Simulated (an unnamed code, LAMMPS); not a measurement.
# Amorphous Cd12Hg24S36 (72 atoms): cost and accuracy of settings

One fixed geometry of amorphous Cd12Hg24S36 (72 atoms) is solved on a ladder of settings. A setting counts as converged where the r.m.s. difference of forces stays under 1 % of the r.m.s. force.

Main program and level: unnamed code; Kohn-Sham DFT, PBE, PAW (set soft_2, large core), plane waves.

## (1) Starting point

The cell holds 72 atoms: 12 Cd, 24 Hg and 36 S. Cell: a = 12.348 Å, b = 12.348 Å, c = 12.348 Å, α = 90.0°, β = 90.0°, γ = 90.0°. 72 atoms (12 Cd, 24 Hg, 36 S) placed at random at 6.45 g/cm³, melted at 2500 K for 10 ps at fixed volume with the Stillinger-Weber II-VI potential (Zhou et al., Phys. Rev. B 88, 085309 (2013)). Quenched from 2500 K to 100 K at 1000 K/ps and fixed volume, held 5 ps, then minimised at fixed cell.

What the set-up can't give: The quench rate of 1000 K/ps is many orders above laboratory rates, so the cell is likely richer in defects and strain than a real sample. The network of bonds at the start is that of the classical potential that made the cell, and needn't be the one that DFT or experiment would give. Sampling is at Γ alone, for a cell whose shortest periodic width is 12 Å. No spin–orbit coupling is included, so levels derived from the heavy atoms are approximate.

## (2) The classical run that made the cell

A classical potential makes the cell.

This step: classical MD, Stillinger-Weber II-VI potential (Zhou et al., Phys. Rev. B 88, 085309 (2013)) (LAMMPS 22 Jul 2025 - Update 4).

Input file in.lmp:

```
# melt-quench of Cd12Hg24S36
units metal
atom_style atomic
boundary p p p
region box block 0 12.3485 0 12.3485 0 12.3485
create_box 3 box
mass 1 112.4140   # Cd
mass 2 200.5920   # Hg
mass 3 32.0600   # S
create_atoms 1 random 12 76850 NULL overlap 2.14 maxtry 2000
create_atoms 2 random 24 76857 NULL overlap 2.14 maxtry 2000
create_atoms 3 random 36 76864 NULL overlap 2.14 maxtry 2000
pair_style sw
pair_coeff * * CdTeZnSeHgS0.sw Cd Hg S
neigh_modify delay 0 every 1 check yes
thermo_style custom step time temp pe press density
thermo_modify norm yes
timestep 0.001
thermo 100
min_style cg
minimize 1e-4 1e-4 200 2000
reset_timestep 0
velocity all create 2500 76851 mom yes dist gaussian
fix lim all nve/limit 0.05
fix lan all langevin 2500 2500 0.1 76852 zero yes
thermo 500
run 1000 post no
unfix lim
unfix lan
thermo 1666
fix md all nvt temp 2500 2500 0.1
run 10000 post no
unfix md
thermo 240
fix md all nvt temp 2500 100 0.1
run 2400 post no
unfix md
thermo 2500
fix md all nvt temp 100 100 0.1
run 5000 post no
unfix md
thermo 100
min_style cg
minimize 0 1e-3 2000 20000
write_dump all custom glass.dump id type xs ys zs modify sort id
```

The run is started by

```sh
$ lmp -in in.lmp -log none -nocite
```

Numbers of over 12 decimals in the logs are rounded to 6 here.

Output:

```text
LAMMPS (22 Jul 2025 - Update 4)
Created orthogonal box = (0 0 0) to (12.3485 12.3485 12.3485)
Created 12 atoms
Created 24 atoms
Created 36 atoms
   Step          Time           Temp          PotEng         Press         Density
         0   0              0              0.69907958     456512.7       6.4529669
        93   0.093          0             -1.8166809      5891.0252      6.4529669
93 steps with 72 atoms
Minimization stats:
  Stopping criterion = energy tolerance
  Energy initial, next-to-last, final =
     0.699079580339454  -1.81650788488074  -1.81668093626492
[... 34 lines left out ...]
     17500   17.5           104.40802     -1.9021177     -6473.1239      6.4529669
     18400   18.4           103.29601     -1.9031819     -8697.4796      6.4529669
5000 steps with 72 atoms
   Step          Time           Temp          PotEng         Press         Density
     18400   18.4           103.29601     -1.9031819     -8697.4796      6.4529669
     18454   18.454         103.29601     -1.9145406     -11665.381      6.4529669
54 steps with 72 atoms
Minimization stats:
  Stopping criterion = force tolerance
  Energy initial, next-to-last, final =
     -1.90318193741639  -1.91454059990637  -1.91454060072244
  Force two-norm initial, final = 3.2032465 0.00095666853
  Iterations, force evaluations = 54 108
```

## (3) Plane-wave single point

The first run fixes the reference, at a cutoff of 420 eV.

Input file input.yaml:

```yaml
crystal:
  lattice:
    - [12.3485, 0.0, 0.0]
    - [0.0, 12.3485, 0.0]
    - [0.0, 0.0, 12.3485]
  atoms:
    - { symbol: Cd, position: [0.37391, 0.60422, 0.33647] }
    - { symbol: Cd, position: [0.36654, 0.08559, 0.17841] }
    - { symbol: Cd, position: [0.63692, 0.29133, 0.24135] }
    - { symbol: Cd, position: [0.87785, 0.62371, 0.68343] }
    - { symbol: Cd, position: [0.14914, 0.01738, 0.94969] }
    - { symbol: Cd, position: [0.09954, 0.60853, 0.188] }
    - { symbol: Cd, position: [0.53755, 0.78205, 0.77348] }
    - { symbol: Cd, position: [0.38595, 0.8496, 0.45434] }
    - { symbol: Cd, position: [0.91609, 0.85049, 0.03868] }
    - { symbol: Cd, position: [0.80346, 0.54779, 0.02505] }
    - { symbol: Cd, position: [0.81035, 0.16349, 0.01316] }
    - { symbol: Cd, position: [0.91455, 0.10792, 0.30501] }
    - { symbol: Hg, position: [0.16784, 0.44857, 0.68218] }
    - { symbol: Hg, position: [0.41543, 0.56746, 0.93359] }
    - { symbol: Hg, position: [0.11424, 0.63329, 0.91764] }
    - { symbol: Hg, position: [0.91502, 0.32918, 0.53887] }
    - { symbol: Hg, position: [0.9672, 0.0675, 0.73058] }
    - { symbol: Hg, position: [0.21944, 0.30605, 0.3633] }
    - { symbol: Hg, position: [0.18212, 0.6918, 0.54288] }
    - { symbol: Hg, position: [0.25824, 0.8228, 0.75694] }
    - { symbol: Hg, position: [0.97984, 0.30688, 0.20855] }
    - { symbol: Hg, position: [0.64002, 0.45571, 0.75541] }
    - { symbol: Hg, position: [0.68987, 0.5888, 0.5349] }
    - { symbol: Hg, position: [0.47572, 0.32004, 0.91883] }
    - { symbol: Hg, position: [0.1528, 0.92299, 0.32533] }
    - { symbol: Hg, position: [0.35583, 0.77652, 0.07341] }
    - { symbol: Hg, position: [0.9077, 0.91241, 0.51325] }
    - { symbol: Hg, position: [0.02292, 0.32664, 0.85591] }
    - { symbol: Hg, position: [0.4951, 0.02704, 0.88738] }
    - { symbol: Hg, position: [0.72941, 0.91754, 0.7864] }
    - { symbol: Hg, position: [0.44787, 0.14172, 0.4838] }
    - { symbol: Hg, position: [0.57882, 0.86392, 0.16729] }
    - { symbol: Hg, position: [0.67569, 0.20531, 0.60601] }
    - { symbol: Hg, position: [0.23051, 0.45144, 0.07469] }
    - { symbol: Hg, position: [0.59009, 0.62625, 0.27228] }
    - { symbol: Hg, position: [0.19279, 0.11694, 0.58177] }
    - { symbol: S, position: [0.78716, 0.12961, 0.80945] }
    - { symbol: S, position: [0.37206, 0.56342, 0.54684] }
    - { symbol: S, position: [0.11647, 0.27817, 0.04716] }
    - { symbol: S, position: [0.57943, 0.01954, 0.65327] }
    - { symbol: S, position: [0.47452, 0.25393, 0.11902] }
    - { symbol: S, position: [0.70526, 0.09909, 0.30007] }
    - { symbol: S, position: [0.33967, 0.97221, 0.01418] }
    - { symbol: S, position: [0.47808, 0.98707, 0.32491] }
    - { symbol: S, position: [0.17924, 0.1312, 0.24599] }
    - { symbol: S, position: [0.98615, 0.12343, 0.51575] }
    - { symbol: S, position: [0.06156, 0.83471, 0.87679] }
    - { symbol: S, position: [0.51897, 0.35394, 0.60652] }
    - { symbol: S, position: [0.01752, 0.76571, 0.40614] }
    - { symbol: S, position: [0.16027, 0.16265, 0.79802] }
    - { symbol: S, position: [0.27768, 0.31095, 0.56681] }
    - { symbol: S, position: [0.4043, 0.18713, 0.76918] }
    - { symbol: S, position: [0.82971, 0.4458, 0.37603] }
    - { symbol: S, position: [0.77837, 0.69421, 0.35929] }
    - { symbol: S, position: [0.90858, 0.6816, 0.1556] }
    - { symbol: S, position: [0.97324, 0.05185, 0.09529] }
    - { symbol: S, position: [0.93818, 0.53218, 0.86792] }
    - { symbol: S, position: [0.27843, 0.60915, 0.77865] }
    - { symbol: S, position: [0.57992, 0.43446, 0.38568] }
    - { symbol: S, position: [0.02517, 0.54021, 0.5559] }
    - { symbol: S, position: [0.63328, 0.06048, 0.05827] }
    - { symbol: S, position: [0.24594, 0.74336, 0.24636] }
    - { symbol: S, position: [0.54156, 0.74129, 0.56999] }
    - { symbol: S, position: [0.33813, 0.96575, 0.62113] }
    - { symbol: S, position: [0.34737, 0.41662, 0.246] }
    - { symbol: S, position: [0.82316, 0.35209, 0.72574] }
    - { symbol: S, position: [0.71746, 0.83798, 0.98111] }
    - { symbol: S, position: [0.6212, 0.61784, 0.90083] }
    - { symbol: S, position: [0.6995, 0.90757, 0.46389] }
    - { symbol: S, position: [0.79666, 0.35712, 0.12361] }
    - { symbol: S, position: [0.89895, 0.83099, 0.70445] }
    - { symbol: S, position: [0.07361, 0.45769, 0.3268] }
kpoints:
  mp_grid: { grid: [1, 1, 1] }
hamiltonian:
  xc: pbe
  pseudopotentials: { kind: paw, core: large }
scf:
  occupations: { method: fermi_dirac, width: 0.025 }
output:
  forces: true
  stress: true
  populations: true
  dos:
    method: { smearing: { sigma: 0.15 } }
    de: 0.1
    projected: { site_lists: { Cd: [Cd], Hg: [Hg], S: [S] } }
  eigenvalues: true
  write_density: true
  write_potential: true
  volumetric_format: npy
  elf: true
```

The run is started by

```sh
$ dft run input.yaml --threads 4 --pin off --max-ram 8192MiB --backend cpu --events-out ev --progress --plain --runs-dir out
```

Output:

```text
Engine: dft, aarch64-unknown-linux-gnu
Pseudopotentials: kind: paw
Pseudopotential: Cd, paw, valence charge 20, recommended cutoff 420 eV (normal), Cd.paw
Pseudopotential: Hg, paw, valence charge 12, recommended cutoff 420 eV (normal), Hg.paw#standard-large-core
Pseudopotential: S, paw, valence charge 6, recommended cutoff 420 eV (normal), S.paw
[... 5 lines on functional and potentials left out ...]
Crystal: 72 atoms, lattice volume = 1882.967 Å³
Basis set: ecut = 420 eV, 36785 PW (Γ), exchange–correlation on 180×180×180 points (8 copies of the dense FFT grid, shifted against one another)
Bands: 447, of which v1, the nominal top of the filled ones, is band 372 counted from 1 (371 counted from 0)
Symmetry: 1 space group operations
Space group: P1 (ITA 1), of the structure as read, at distance tolerance 1.2e-4 Å
k-points: 1
[... 7 lines on functional and potentials left out ...]
Initial density: superposition of atomic densities (chi_scale 0.1, normalization cell, long waves kept (reshape's long-wave potential 0.71 eV rms))
Initial wavefunctions: pseudopotential atomic-orbital guess
Functional: x = pbe(κ = 0.804, μ = 0.219515), c = pbe(β = 0.066725)
SCF iter   1: F=—  HF=-395750.848978 eV  |F-HF|=—  |Δ(HF+E_count)|=         —  Δρ=4.15e-2  dr2=1.90e2  ethr=3.10e-3  ⟨swp⟩=7.0  Hψ=1931  notcnv=0  defer=16
preconditioner: auto → LDOS  [metal: Δε(μ)=0.034 eV  Ē_g=9.238 eV  σ=0.025 eV  W_gap=0.33  n_scr=436 (ndim 8)  ℏωp=21.8 eV  f_vac=0.041  D(μ)=37.18/eV (n_scr^D=202)  β→1.0]
SCF iter   2: F=—  HF=-395742.454048 eV  |F-HF|=—  |Δ(HF+E_count)|=    8.39e0  Δρ=4.31e-2  dr2=6.21e1  ethr=3.10e-3  ⟨swp⟩=3.0  Hψ=918  notcnv=0  defer=58
SCF iter   3: F=—  HF=-395730.346452 eV  |F-HF|=—  |Δ(HF+E_count)|=    1.21e1  Δρ=7.80e-3  dr2=2.80e0  ethr=3.10e-3  ⟨swp⟩=2.0  Hψ=904  notcnv=0  defer=58
SCF iter   4: F=—  HF=-395729.998400 eV  |F-HF|=—  |Δ(HF+E_count)|=   3.48e-1  Δρ=2.72e-3  dr2=3.66e-1  ethr=3.76e-4  ⟨swp⟩=3.0  Hψ=836  notcnv=0  defer=58
SCF iter   5: F=—  HF=-395729.968010 eV  |F-HF|=—  |Δ(HF+E_count)|=   3.04e-2  Δρ=1.27e-3  dr2=7.93e-2  ethr=4.92e-5  ⟨swp⟩=2.0  Hψ=688  notcnv=0  defer=58
SCF iter   6: F=—  HF=-395729.956755 eV  |F-HF|=—  |Δ(HF+E_count)|=   1.13e-2  Δρ=4.31e-4  dr2=7.48e-3  ethr=1.07e-5  ⟨swp⟩=2.0  Hψ=671  notcnv=0  defer=58
SCF iter   7: F=—  HF=-395729.956078 eV  |F-HF|=—  |Δ(HF+E_count)|=   6.77e-4  Δρ=2.24e-4  dr2=2.33e-3  ethr=1.01e-6  ⟨swp⟩=2.0  Hψ=671  notcnv=0  defer=58
SCF iter   8: F=—  HF=-395729.955897 eV  |F-HF|=—  |Δ(HF+E_count)|=   1.81e-4  Δρ=1.22e-4  dr2=6.87e-4  ethr=3.13e-7  ⟨swp⟩=2.0  Hψ=661  notcnv=0  defer=58
SCF iter   9: F=—  HF=-395729.955835 eV  |F-HF|=—  |Δ(HF+E_count)|=   6.17e-5  Δρ=6.31e-5  dr2=1.97e-4  ethr=9.23e-8  ⟨swp⟩=2.0  Hψ=495  notcnv=0  defer=58
SCF iter  10: F=—  HF=-395729.955879 eV  |F-HF|=—  |Δ(HF+E_count)|=   4.37e-5  Δρ=3.39e-5  dr2=5.98e-5  ethr=2.64e-8  ⟨swp⟩=2.0  Hψ=495  notcnv=0  defer=58
SCF iter  11: F=—  HF=-395729.959902 eV  |F-HF|=—  |Δ(HF+E_count)|=   4.02e-3  Δρ=1.59e-5  dr2=1.31e-5  ethr=8.04e-9  ⟨swp⟩=2.0  Hψ=489  notcnv=0  defer=58
SCF iter  12: F=—  HF=-395729.959900 eV  |F-HF|=—  |Δ(HF+E_count)|=   1.60e-6  Δρ=6.77e-6  dr2=2.14e-6  ethr=1.76e-9  ⟨swp⟩=2.0  Hψ=689  notcnv=0  defer=58
SCF iter  13: F=—  HF=-395729.959900 eV  |F-HF|=—  |Δ(HF+E_count)|=   2.32e-7  Δρ=2.61e-6  dr2=2.79e-7  ethr=2.88e-10  ⟨swp⟩=2.0  Hψ=661  notcnv=0  defer=58
SCF iter  14: F=-395729.959900 eV  HF=-395729.959900 eV  |F-HF|=4.19e-8  |Δ(HF+E_count)|=   1.64e-8  Δρ=1.16e-6  dr2=5.77e-8  ethr=1.34e-11  ⟨swp⟩=15.0  Hψ=3419  notcnv=0
SCF 1 converged in 14 iterations: F = -395729.959900 eV  dr2 = 5.77e-8
  greatest PAW one-centre occupation: 1.000 electrons in one spin orbital (limit 2), on the Cd atom at site 5 (counted from 0), in its partial waves of l = 0
SCF converged after 14 iterations
Free energy (F): -395729.959900 eV
Harris-Foulkes:  -395729.959900 eV  (|F-HF|=4.19e-8)
Internal energy: -395729.876939 eV  (E = F + TS)
E sigma→0 (E₀):  -395729.918419 eV
Entropy (-TS):   -0.082961 eV (-1.152 meV/atom)
Fermi energy:    6.638089 eV
--- Per-component energies (eV) ---
  E_band       = -6039.057278
  E_kinetic    = 18237.079534
  E_local      = -77231.461060  (includes V_loc(G=0)·N_el)
  E_nonlocal   = 6943.202691
  E_hartree    = 32901.704123
  E_xc         = -12610.772446
  E_vxc        = -9173.803968  (∫ρ·V_xc dr)
  E_paw        = -306860.215949  (= ΣΔE_a)
  E_vpaw       = -10617.472959  (= ΣTr[D̂ρ^β])
  E_aug_tail   = -0.006914  (compensation charges beyond the density's cutoff)
  E_ewald      = -57109.406920
  E_smearing   = -0.082961  (= −TS)
  E_closure    = 0.000000  (closes the sum)
  Σ components = -395729.959900   (vs F -395729.959900, Δ=0.00e0)
--- Forces (eV/Å), atoms counted from 1 ---
  atom   1  Cd    -0.28257785    -0.56453663     0.48142482
  atom   2  Cd     0.22446425     0.25126937     0.38879614
  atom   3  Cd     0.21350767    -0.12327546     0.40198176
  atom   4  Cd     0.30547152    -0.17113546    -0.14840601
  atom   5  Cd    -0.40746988     0.13851179     0.15608740
  atom   6  Cd    -0.61974680     0.30690659     0.03171710
  atom   7  Cd     0.15645269    -0.28181687    -0.15356726
  atom   8  Cd     0.41380653     0.08144584     0.17928077
  atom   9  Cd     0.08184978     0.32123880     0.17381934
  atom  10  Cd     0.25630382     0.14592901     0.29906752
  atom  11  Cd     0.12025168     0.05565198     0.10219416
  atom  12  Cd    -0.57038011    -0.45594921    -0.06956788
  atom  13  Hg     0.01150009     0.11036503    -0.59710296
  atom  14  Hg    -0.03989757    -0.27140448     0.73062779
[...]
atom  71  S     -0.27179432    -0.04659044     0.03111946
  atom  72  S     -0.76409729    -0.31304951    -0.11982742
  max |Σ_I F_I| component: 4.11e-5 eV/Å
--- Stress (GPa, compression-positive) ---
       -1.321989       0.637078      -0.056465
        0.637078      -2.802288       0.001135
       -0.056465       0.001135      -0.985756
  P = ⅓ Tr σ = -1.7033 GPa (-17.033 kbar)
--- Band table (eV) ---
  k-point 0: bands = ["-96.0842", "-95.8671", "-95.8313", "-95.6383", [... 431 levels ...], "11.6447", "11.6922", "11.7002", "11.7481", "11.8502", "11.9364", "11.9535", "12.0049", "12.1135", "12.1246", "12.1897", "12.2050"]
--- Löwdin populations: 72 sites ---
  site symbol       q [e]
     0     Cd     18.9052
     1     Cd     18.7471
     2     Cd     18.7524
[...]
71      S      6.7265
  spilling = 0.009499 (of n_electrons = 744.000000)
```

Run time: 48 s. Hardware: 4 threads of Arm Neoverse V1, shared host; peak memory 2.7 GiB; 3.1 min of CPU time.

The program notes that potentials were chosen by core size.

The run gave:

| Quantity | Value |
| --- | --- |
| free energy | -395729.9599 eV |
| free energy per atom | -5496.2494 eV/atom |
| SCF cycles | 14 |
| pressure | -1.703 GPa |
| r.m.s. force component | 0.3983 eV/Å |
| longest force | 1.544 eV/Å |
| Fermi energy | 6.638 eV |
| levels partly filled by over 2 per cent | 4 |
| spilling of the projection | 0.009499 |

The r.m.s. force component of 0.40 eV/Å and the pressure of -1.7 GPa set the scale for the differences below.

[end of part 1 of 4]

[Logs are printed without paths, hosts, clocks, repeated set-up lines and the standing remarks that a program may print on its own settings, such as how far it seeks lower states.]

[Hosts, paths, dates, database ids (printed as entryN), source tags and the programs' standing remarks are cut or masked in the printed files.]
